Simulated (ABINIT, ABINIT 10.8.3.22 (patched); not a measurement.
**How the form of the self-energy moves the gap of NaMgF3 (Pm-3m)**

How much does the gap of NaMgF3 (Pm-3m) depend on the approximation to the self-energy?

Main program and level: ABINIT 10.8.3.22 (patched build); LDA and many-body steps on it, plane waves.

### Step 1. Starting point

Symmetry: Pm-3m, No. 221, cubic system. Conventional cell: a = 3.951 Å, b = 3.951 Å, c = 3.951 Å, α = 90.00°, β = 90.00°, γ = 90.00°. Nearest to Na lie 12 F at 2.79 Å. Nearest to Mg lie 6 F at 1.98 Å. Nearest to F lie 2 Mg at 1.98 Å and 4 Na at 2.79 Å. Farther neighbours and most contacts between anions are not listed.

Structure file:

```cif
data_structure
_symmetry_space_group_name_H-M 'Pm-3m'
_symmetry_Int_Tables_number 221
_cell_length_a 3.9508
_cell_length_b 3.9508
_cell_length_c 3.9508
_cell_angle_alpha 90.000
_cell_angle_beta 90.000
_cell_angle_gamma 90.000
_cell_volume 61.67
loop_
_atom_site_label
_atom_site_type_symbol
_atom_site_symmetry_multiplicity
_atom_site_Wyckoff_symbol
_atom_site_fract_x
_atom_site_fract_y
_atom_site_fract_z
_atom_site_occupancy
Na1 Na 1 a 0.00000 0.00000 0.00000 1
Mg1 Mg 1 b 0.50000 0.50000 0.50000 1
F1 F 3 c 0.50000 0.50000 0.00000 1
```

The cell and positions are those that the Materials Project relaxed with its own functionals (PBE, PBE+U or r2SCAN), kept fixed.

### Step 2. Empty states on the mesh, 2×2×2 mesh, 72 bands

This step: ABINIT 10.8.3.22 (patched build); DFT, LDA, plane waves, norm-conserving pseudopotentials.

The sums over transitions need many empty states on a uniform mesh; this step solves for them.

run.abi

```
acell 3*1.0 Angstrom
rprim 
  3.950839000000 0.000000000000 0.000000000000
  0.000000000000 3.950839000000 0.000000000000
  0.000000000000 0.000000000000 3.950839000000
ntypat 3
znucl 11 12 9
natom 5
typat 1 2 3 3 3
xred 
  0.000000000000 0.000000000000 0.000000000000
  0.500000000000 0.500000000000 0.500000000000
  0.500000000000 0.500000000000 0.000000000000
  0.500000000000 0.000000000000 0.500000000000
  0.000000000000 0.500000000000 0.500000000000
pp_dirpath "pseudos"
pseudos "Na.upf, Mg.upf, F.upf"
ecut 38
ngkpt 2 2 2
nshiftk 1
shiftk 0 0 0
kptopt 1
chksymbreak 0
iscf -2
irdden 1
istwfk *1
nband 72
nbdbuf 6
tolwfr 1e-09
nstep 60
prtvol 0
indata_prefix "in"
outdata_prefix "out"
tmpdata_prefix "tmp"
```

On the command line:

```console
abinit run.abi > log
```

Numbers of over 12 decimals in the logs are rounded to 6 here.

Output:

```text
.Version 10.8.3.22 of ABINIT. v10.8.2 released Aug 2026.

 Symmetries : space group Pm -3 m (#221); Bravais cP (primitive cubic)
[... echo of the input left out ...]
== DATASET  1 ==================================================================
-   mpi_nproc: 1, omp_nthreads: -1 (-1 if OMP is not activated)

--- !DatasetInfo
iteration_state: {dtset: 1, }
dimensions: {natom: 5, nkpt: 4, mband: 72, nsppol: 1, nspinor: 1, nspden: 1, mpw: 4700, }
cutoff_energies: {ecut:  38.0, pawecutdg:  -1.0, }
[...]
1.53053    1.53053    1.56971    1.56971    1.56971    1.59272    1.59272    1.59272
   1.69419    1.69419    1.69419    1.75596    1.75596    1.75596    1.77709    1.77709
 prteigrs : prtvol=0 or 1, do not print more k-points.

== END DATASET(S) ==============================================================
================================================================================

 -outvars: echo values of variables after computation  --------
            nband          72
             nkpt           4
          spgroup         221
 [... the other variables as echoed above ...]

 Calculation completed.
```

Wall time 24 s (1 MPI rank of Arm Neoverse V1, shared host); peak memory 0.08 GiB.

Numbers from this step:

- gap: 5.650 eV
- k of the valence top: 0.5, 0.5, 0.5
- k of the conduction bottom: 0, 0, 0
- least direct gap: 6.107 eV
- k points computed: 4
- lowest point of the top converged band, above the valence top: 46.61 eV

On this mesh the gap is 5.650 eV.

The density comes from a self-consistent run that is not shown.

### Step 3. Screening, 2×2×2 mesh, 66 bands, screening to 122.5 eV

The RPA dielectric matrix is built and inverted for each q.

This step: RPA screening on LDA, plane waves, norm-conserving pseudopotentials.

Edit run.abi of step 2 so:

```diff
@@ -23,10 +23,11 @@
 chksymbreak 0
-iscf -2
-irdden 1
 istwfk *1
-nband 72
-nbdbuf 6
-tolwfr 1e-09
-nstep 60
-prtvol 0
+occopt 1
+irdwfk 1
+optdriver 3
+nband 66
+ecuteps 4.5
+inclvkb 2
+awtr 1
+symchi 1
 indata_prefix "in"
```

On the command line:

```console
abinit run.abi > log
```

Output:

```text
.Version 10.8.3.22 of ABINIT. v10.8.2 released Aug 2026.

 Symmetries : space group Pm -3 m (#221); Bravais cP (primitive cubic)
[... echo of the input left out ...]
== DATASET  1 ==================================================================
-   mpi_nproc: 1, omp_nthreads: -1 (-1 if OMP is not activated)

--- !DatasetInfo
iteration_state: {dtset: 1, }
dimensions: {natom: 5, nkpt: 4, mband: 66, nsppol: 1, nspinor: 1, nspden: 1, mpw: 4700, }
cutoff_energies: {ecut:  38.0, pawecutdg:  -1.0, }
electrons: {nelect:   4.00000000E+01, charge:   0.00000000E+00, occopt:   1.00000000E+00, tsmear:   1.00000000E-02, }

 SCREENING: Calculation of the susceptibility and dielectric matrices

 Based on a program developped by R.W. Godby, V. Olevano, G. Onida, and L. Reining.
 Incorporated in ABINIT by V. Olevano, G.-M. Rignanese, and M. Torrent.
.Using double precision arithmetic ; gwpc =  8

[... cell and pseudopotentials left out ...]
--------------------------------------------------------------------------------

 ==== K-mesh for the wavefunctions ====
 Number of points in the irreducible wedge :     4
[... list of points left out ...]
 Together with 48 symmetry operations and time-reversal symmetry
 yields     8 points in the full Brillouin Zone.

 ==== Q-mesh for the screening function ====
 Number of points in the irreducible wedge :     4
[... list of points left out ...]
 Together with 48 symmetry operations and time-reversal symmetry
 yields     8 points in the full Brillouin Zone.

 setmesh: FFT mesh size selected  =    27x   27x   27
          total number of points  =        19683

 vcoul_init : cutoff-mode = AUXILIARY_FUNCTION
 q-points for optical limit:   1
     1)      0.000010    0.000020    0.000030

- screening: taking advantage of time-reversal symmetry
- Maximum band index for partially occupied states nbvw = 20
- Remaining bands to be divided among processors   nbcw = 46
- Number of bands treated by each node ~46

 Number of electrons calculated from density =   40.0000; Expected =   40.0000
 average of density, n =  0.096116
 r_s =    1.3543
 omega_plasma =   29.9057 [eV]

 calculating chi0 at frequencies [eV] :
  1    0.000000E+00    0.000000E+00
  2    0.000000E+00    2.990565E+01

--------------------------------------------------------------------------------
  q-point number  1        q = ( 0.000000, 0.000000, 0.000000) [r.l.u.]
--------------------------------------------------------------------------------
[... chi0 elements left out ...]
 For q-point:  0.000010 0.000020 0.000030
  dielectric constant =   1.9498
  dielectric constant without local fields =   2.0382

  Average fulfillment of the sum rule on Im[epsilon] for q-point    1 :     29.84  [%]
[... wings left out ...]
  q-point number  2        q = ( 0.500000, 0.000000, 0.000000) [r.l.u.]
--------------------------------------------------------------------------------
[... chi0 elements left out ...]
  Average fulfillment of the sum rule on Im[epsilon] for q-point    2 :     36.97  [%]

 [... 2 further q-points ...]
```

Elapsed: 15 s, on 1 MPI rank; peak memory 0.21 GiB.

This step gave:

```yaml
eps_infinity_with_local_fields_on_this_mesh_along_the_program_s_q_direction: 1.950
the_same_without_local_fields: 2.038
plasma_frequency: 29.91 eV
plane_waves_in_the_screening_matrix: 179
```

Local fields lower ε∞ by 4 %. On a Γ-centred mesh this coarse the value itself is usually too large, while a short band sum pulls it down.

### Step 4. G0W0, Godby-Needs plasmon pole

The self-energy is evaluated for the states that the input lists, and the levels follow from it, in one-shot runs by the linearised quasiparticle equation.

This step: G0W0 on LDA, plane waves, norm-conserving pseudopotentials.

Edit run.abi of step 3 so:

```diff
@@ -26,8 +26,17 @@
 irdwfk 1
-optdriver 3
+optdriver 4
 nband 66
+gwcalctyp 0
+ecutsigx 38
+symsigma 1
+nkptgw 2
+kptgw 
+  0.5000000000 0.5000000000 0.5000000000
+  0.0000000000 0.0000000000 0.0000000000
+bdgw 
+  18 24
+  18 22
 ecuteps 4.5
-inclvkb 2
-awtr 1
-symchi 1
+irdscr 1
+ppmodel 1
 indata_prefix "in"
```

On the command line:

```console
abinit run.abi > log
```

Output:

```text
.Version 10.8.3.22 of ABINIT. v10.8.2 released Aug 2026.

 Symmetries : space group Pm -3 m (#221); Bravais cP (primitive cubic)
[... echo of the input left out ...]
== DATASET  1 ==================================================================
-   mpi_nproc: 1, omp_nthreads: -1 (-1 if OMP is not activated)

--- !DatasetInfo
iteration_state: {dtset: 1, }
dimensions: {natom: 5, nkpt: 4, mband: 66, nsppol: 1, nspinor: 1, nspden: 1, mpw: 4700, }
cutoff_energies: {ecut:  38.0, pawecutdg:  -1.0, }
electrons: {nelect:   4.00000000E+01, charge:   0.00000000E+00, occopt:   1.00000000E+00, tsmear:   1.00000000E-02, }

 SIGMA: Calculation of the GW corrections

 Based on a program developped by R.W. Godby, V. Olevano, G. Onida, and L. Reining.
 Incorporated in ABINIT by V. Olevano, G.-M. Rignanese, and M. Torrent.
.Using double precision arithmetic ; gwpc =  8

[... cell and pseudopotentials left out ...]
--------------------------------------------------------------------------------

 ==== K-mesh for the wavefunctions ====
 Number of points in the irreducible wedge :     4
[... list of points left out ...]
 Together with 48 symmetry operations and time-reversal symmetry
 yields     8 points in the full Brillouin Zone.

 ==== Q-mesh for screening function ====
 Number of points in the irreducible wedge :     4
[... list of points left out ...]
 Together with 48 symmetry operations and time-reversal symmetry
 yields     8 points in the full Brillouin Zone.

 vcoul_init : cutoff-mode = AUXILIARY_FUNCTION
 q-points for optical limit:   1
     1)      0.000010    0.000020    0.000030
 setmesh: FFT mesh size selected  =    45x   45x   45
          total number of points  =        91125

 Number of electrons calculated from density =   40.0000; Expected =   40.0000
 average of density, n =  0.096116
 r_s =    1.3543
 omega_plasma =   29.9057 [eV]

 === KS Band Gaps ===
  >>>> For spin  1
   Minimum direct gap =   6.1069 [eV], located at k-point      :   0.0000  0.0000  0.0000
   Fundamental gap    =   5.6505 [eV], Top of valence bands at :   0.5000  0.5000  0.5000
                                       Bottom of conduction at :   0.0000  0.0000  0.0000
 SIGMA fundamental parameters:
 PLASMON POLE MODEL  1
 number of plane-waves for SigmaX                 4697
 number of plane-waves for SigmaC and W            179
 number of plane-waves for wavefunctions          4697
 number of bands                                    66
 number of independent spin polarizations            1
 number of spinorial components                      1
 number of k-points in IBZ                           4
 number of q-points in IBZ                           4
 number of symmetry operations                      48
 number of k-points in BZ                            8
 number of q-points in BZ                            8
 number of frequencies for dSigma/dE                 9
 frequency step for dSigma/dE [eV]                0.25
 number of omega for Sigma on real axis              0
 max omega for Sigma on real axis  [eV]           0.00
 zcut for avoiding poles [eV]                     0.10

 EPSILON^-1 parameters (SCR file):
 dimension of the eps^-1 matrix on file            179
 dimension of the eps^-1 matrix used               179
 number of plane-waves for wavefunctions          4697
 number of bands                                    66
 number of q-points in IBZ                           4
 number of frequencies                               2
 number of real frequencies                          1
 number of imag frequencies                          1

 matrix elements of self-energy operator (all in [eV])

 Perturbative Calculation

--- !SelfEnergy_ee
iteration_state: {dtset: 1, }
kpoint     : [   0.500,    0.500,    0.500, ]
spin       : 1
KS_gap     :    9.965
QP_gap     :   14.653
Delta_QP_KS:    4.688
data: !SigmaeeData |
     Band     E0 <VxcDFT>   SigX SigC(E0)      Z dSigC/dE  Sig(E)    E-E0       E
       18  -1.120 -22.707 -30.255   4.919   0.821  -0.218 -24.867  -2.160  -3.280
       19  -1.120 -22.707 -30.255   4.919   0.821  -0.218 -24.867  -2.160  -3.280
       20  -1.120 -22.707 -30.255   4.919   0.821  -0.218 -24.867  -2.160  -3.280
       21   8.845  -8.476  -3.052  -2.633   0.906  -0.104  -5.948   2.528  11.373
       22  11.369 -10.675  -4.721  -2.789   0.894  -0.118  -7.845   2.830  14.200
       23  11.369 -10.675  -4.721  -2.789   0.894  -0.118  -7.845   2.830  14.200
[...]
--- !SelfEnergy_ee
iteration_state: {dtset: 1, }
kpoint     : [   0.000,    0.000,    0.000, ]
spin       : 1
KS_gap     :    6.107
QP_gap     :   10.581
Delta_QP_KS:    4.474
data: !SigmaeeData |
     Band     E0 <VxcDFT>   SigX SigC(E0)      Z dSigC/dE  Sig(E)    E-E0       E
[...]
20  -1.576 -22.397 -29.913   4.841   0.823  -0.215 -24.598  -2.201  -3.777
       21   4.530 -10.163  -5.208  -2.431   0.901  -0.110  -7.889   2.274   6.804
       22  11.776 -12.005  -5.502  -2.873   0.888  -0.127  -8.783   3.222  14.998

== END DATASET(S) ==============================================================
================================================================================

 -outvars: echo values of variables after computation  --------
           etotal      0.0000000000E+00
            nband          66
             nkpt           4
          spgroup         221
 [... the other variables as echoed above ...]

 Calculation completed.
```

The job ended after 9 s (1 MPI rank; peak memory 0.25 GiB).

Numbers from this step:

```
G0W0 gap on the points computed              : 10.08 eV
starting gap on the mesh                     : 5.650 eV
k of the valence top                         : 0.5, 0.5, 0.5
k of the conduction bottom                   : 0, 0, 0
Z at the valence top                         : 0.821
Z at the conduction bottom                   : 0.901
least direct G0W0 gap on the computed points : 10.58 eV
```

The gap on the mesh goes from 5.65 eV to 10.08 eV, a correction of +4.43 eV.

### Step 5. G0W0, Hybertsen-Louie plasmon pole

Edit run.abi of step 4 so:

```diff
@@ -40,3 +40,3 @@
 irdscr 1
-ppmodel 1
+ppmodel 2
 indata_prefix "in"
```

On the command line:

```console
abinit run.abi > log
```

Output:

```text
.Version 10.8.3.22 of ABINIT. v10.8.2 released Aug 2026.

 Symmetries : space group Pm -3 m (#221); Bravais cP (primitive cubic)
[... echo of the input left out ...]
== DATASET  1 ==================================================================
-   mpi_nproc: 1, omp_nthreads: -1 (-1 if OMP is not activated)

--- !DatasetInfo
iteration_state: {dtset: 1, }
dimensions: {natom: 5, nkpt: 4, mband: 66, nsppol: 1, nspinor: 1, nspden: 1, mpw: 4700, }
cutoff_energies: {ecut:  38.0, pawecutdg:  -1.0, }
electrons: {nelect:   4.00000000E+01, charge:   0.00000000E+00, occopt:   1.00000000E+00, tsmear:   1.00000000E-02, }

 SIGMA: Calculation of the GW corrections

 Based on a program developped by R.W. Godby, V. Olevano, G. Onida, and L. Reining.
 Incorporated in ABINIT by V. Olevano, G.-M. Rignanese, and M. Torrent.
.Using double precision arithmetic ; gwpc =  8

[... cell and pseudopotentials left out ...]
--------------------------------------------------------------------------------

 ==== K-mesh for the wavefunctions ====
 Number of points in the irreducible wedge :     4
[... list of points left out ...]
 Together with 48 symmetry operations and time-reversal symmetry
 yields     8 points in the full Brillouin Zone.

 ==== Q-mesh for screening function ====
 Number of points in the irreducible wedge :     4
[... list of points left out ...]
 Together with 48 symmetry operations and time-reversal symmetry
 yields     8 points in the full Brillouin Zone.

 vcoul_init : cutoff-mode = AUXILIARY_FUNCTION
 q-points for optical limit:   1
     1)      0.000010    0.000020    0.000030
 setmesh: FFT mesh size selected  =    45x   45x   45
          total number of points  =        91125

 Number of electrons calculated from density =   40.0000; Expected =   40.0000
[...]
number of omega for Sigma on real axis              0
 max omega for Sigma on real axis  [eV]           0.00
 zcut for avoiding poles [eV]                     0.10

 EPSILON^-1 parameters (SCR file):
 dimension of the eps^-1 matrix on file            179
 dimension of the eps^-1 matrix used               179
 number of plane-waves for wavefunctions          4697
 number of bands                                    66
 number of q-points in IBZ                           4
 number of frequencies                               2
 number of real frequencies                          1
 number of imag frequencies                          1

 matrix elements of self-energy operator (all in [eV])

 Perturbative Calculation

--- !SelfEnergy_ee
iteration_state: {dtset: 1, }
kpoint     : [   0.500,    0.500,    0.500, ]
spin       : 1
KS_gap     :    9.965
QP_gap     :   15.447
Delta_QP_KS:    5.482
data: !SigmaeeData |
     Band     E0 <VxcDFT>   SigX SigC(E0)      Z dSigC/dE  Sig(E)    E-E0       E
       18  -1.120 -22.707 -30.255   4.222   0.909  -0.100 -25.731  -3.025  -4.145
       19  -1.120 -22.707 -30.255   4.222   0.909  -0.100 -25.731  -3.025  -4.145
       20  -1.120 -22.707 -30.255   4.222   0.909  -0.100 -25.731  -3.025  -4.145
[...]
--- !SelfEnergy_ee
iteration_state: {dtset: 1, }
kpoint     : [   0.000,    0.000,    0.000, ]
spin       : 1
KS_gap     :    6.107
QP_gap     :   11.289
Delta_QP_KS:    5.182
data: !SigmaeeData |
     Band     E0 <VxcDFT>   SigX SigC(E0)      Z dSigC/dE  Sig(E)    E-E0       E
[...]
21   4.530 -10.163  -5.208  -2.674   0.939  -0.065  -8.020   2.142   6.673
       22  11.776 -12.005  -5.502  -3.145   0.936  -0.069  -8.863   3.142  14.918

== END DATASET(S) ==============================================================
================================================================================

 -outvars: echo values of variables after computation  --------
           etotal      0.0000000000E+00
            nband          66
             nkpt           4
          spgroup         221
 [... the other variables as echoed above ...]

 Calculation completed.
```

The job ended after 8.8 s (1 MPI rank; peak memory 0.25 GiB).

This step gave:

| Property | Result |
| --- | --- |
| G0W0 gap on the points computed | 10.82 eV |
| starting gap on the mesh | 5.650 eV |
| k of the valence top | 0.5, 0.5, 0.5 |
| k of the conduction bottom | 0, 0, 0 |
| Z at the valence top | 0.909 |
| Z at the conduction bottom | 0.939 |
| least direct G0W0 gap on the computed points | 11.29 eV |

Against G0W0 in ABINIT (2×2×2 mesh, 66 bands, screening to 122.5 eV, Godby-Needs plasmon pole), the gap moves by +0.734 eV.

### Step 6. G0W0, von der Linden-Horsch plasmon pole

Edit run.abi of step 5 so:

```diff
@@ -40,3 +40,3 @@
 irdscr 1
-ppmodel 2
+ppmodel 3
 indata_prefix "in"
```

On the command line:

```console
abinit run.abi > log
```

Output:

```text
.Version 10.8.3.22 of ABINIT. v10.8.2 released Aug 2026.

 Symmetries : space group Pm -3 m (#221); Bravais cP (primitive cubic)
[... echo of the input left out ...]
== DATASET  1 ==================================================================
-   mpi_nproc: 1, omp_nthreads: -1 (-1 if OMP is not activated)

--- !DatasetInfo
iteration_state: {dtset: 1, }
dimensions: {natom: 5, nkpt: 4, mband: 66, nsppol: 1, nspinor: 1, nspden: 1, mpw: 4700, }
cutoff_energies: {ecut:  38.0, pawecutdg:  -1.0, }
[...]
Band     E0 <VxcDFT>   SigX SigC(E0)      Z dSigC/dE  Sig(E)    E-E0       E
[...]
21   4.530 -10.163  -5.208  -2.609   0.942  -0.061  -7.953   2.210   6.740
       22  11.776 -12.005  -5.502  -3.024   0.941  -0.063  -8.732   3.273  15.049

== END DATASET(S) ==============================================================
================================================================================

 -outvars: echo values of variables after computation  --------
           etotal      0.0000000000E+00
            nband          66
             nkpt           4
          spgroup         221
 [... the other variables as echoed above ...]

 Calculation completed.
```

Run time: 5.6 s. Hardware: 1 MPI rank; peak memory 0.25 GiB.

Numbers from this step:

```yaml
g0w0_gap_on_the_points_computed: 10.27 eV
starting_gap_on_the_mesh: 5.650 eV
k_of_the_valence_top: 0.5, 0.5, 0.5
k_of_the_conduction_bottom: 0, 0, 0
least_direct_g0w0_gap_on_the_computed_points: 10.78 eV
```

Against G0W0 in ABINIT (2×2×2 mesh, 66 bands, screening to 122.5 eV, Godby-Needs plasmon pole), the gap moves by +0.184 eV.

(Continued in part 2 of 3.)

[Paths, hosts, dates, memory and timing lines, banners, echoed tables and standing remarks are left out of the program output.]

[Logs are printed without paths, hosts, clocks, repeated set-up lines and the standing remarks that a program may print on its own settings, such as how far it seeks lower states.]

[Runs of the session that timed out or met a known fault of the program may be left out.]

[Hosts, paths, dates, database ids (printed as entryN), source tags and the programs' standing remarks are cut or masked in the printed files.]

[G0W0 gaps are taken among the corrected bands and points alone; a level outside them can change the order at an edge.]

[Where the unnamed code stands beside ABINIT at settings called matched, ABINIT's density can come from a denser mesh and the files from another edition; pairs whose starting gaps differed by over 0.03 eV were left out, so agreement reads better than it is.]
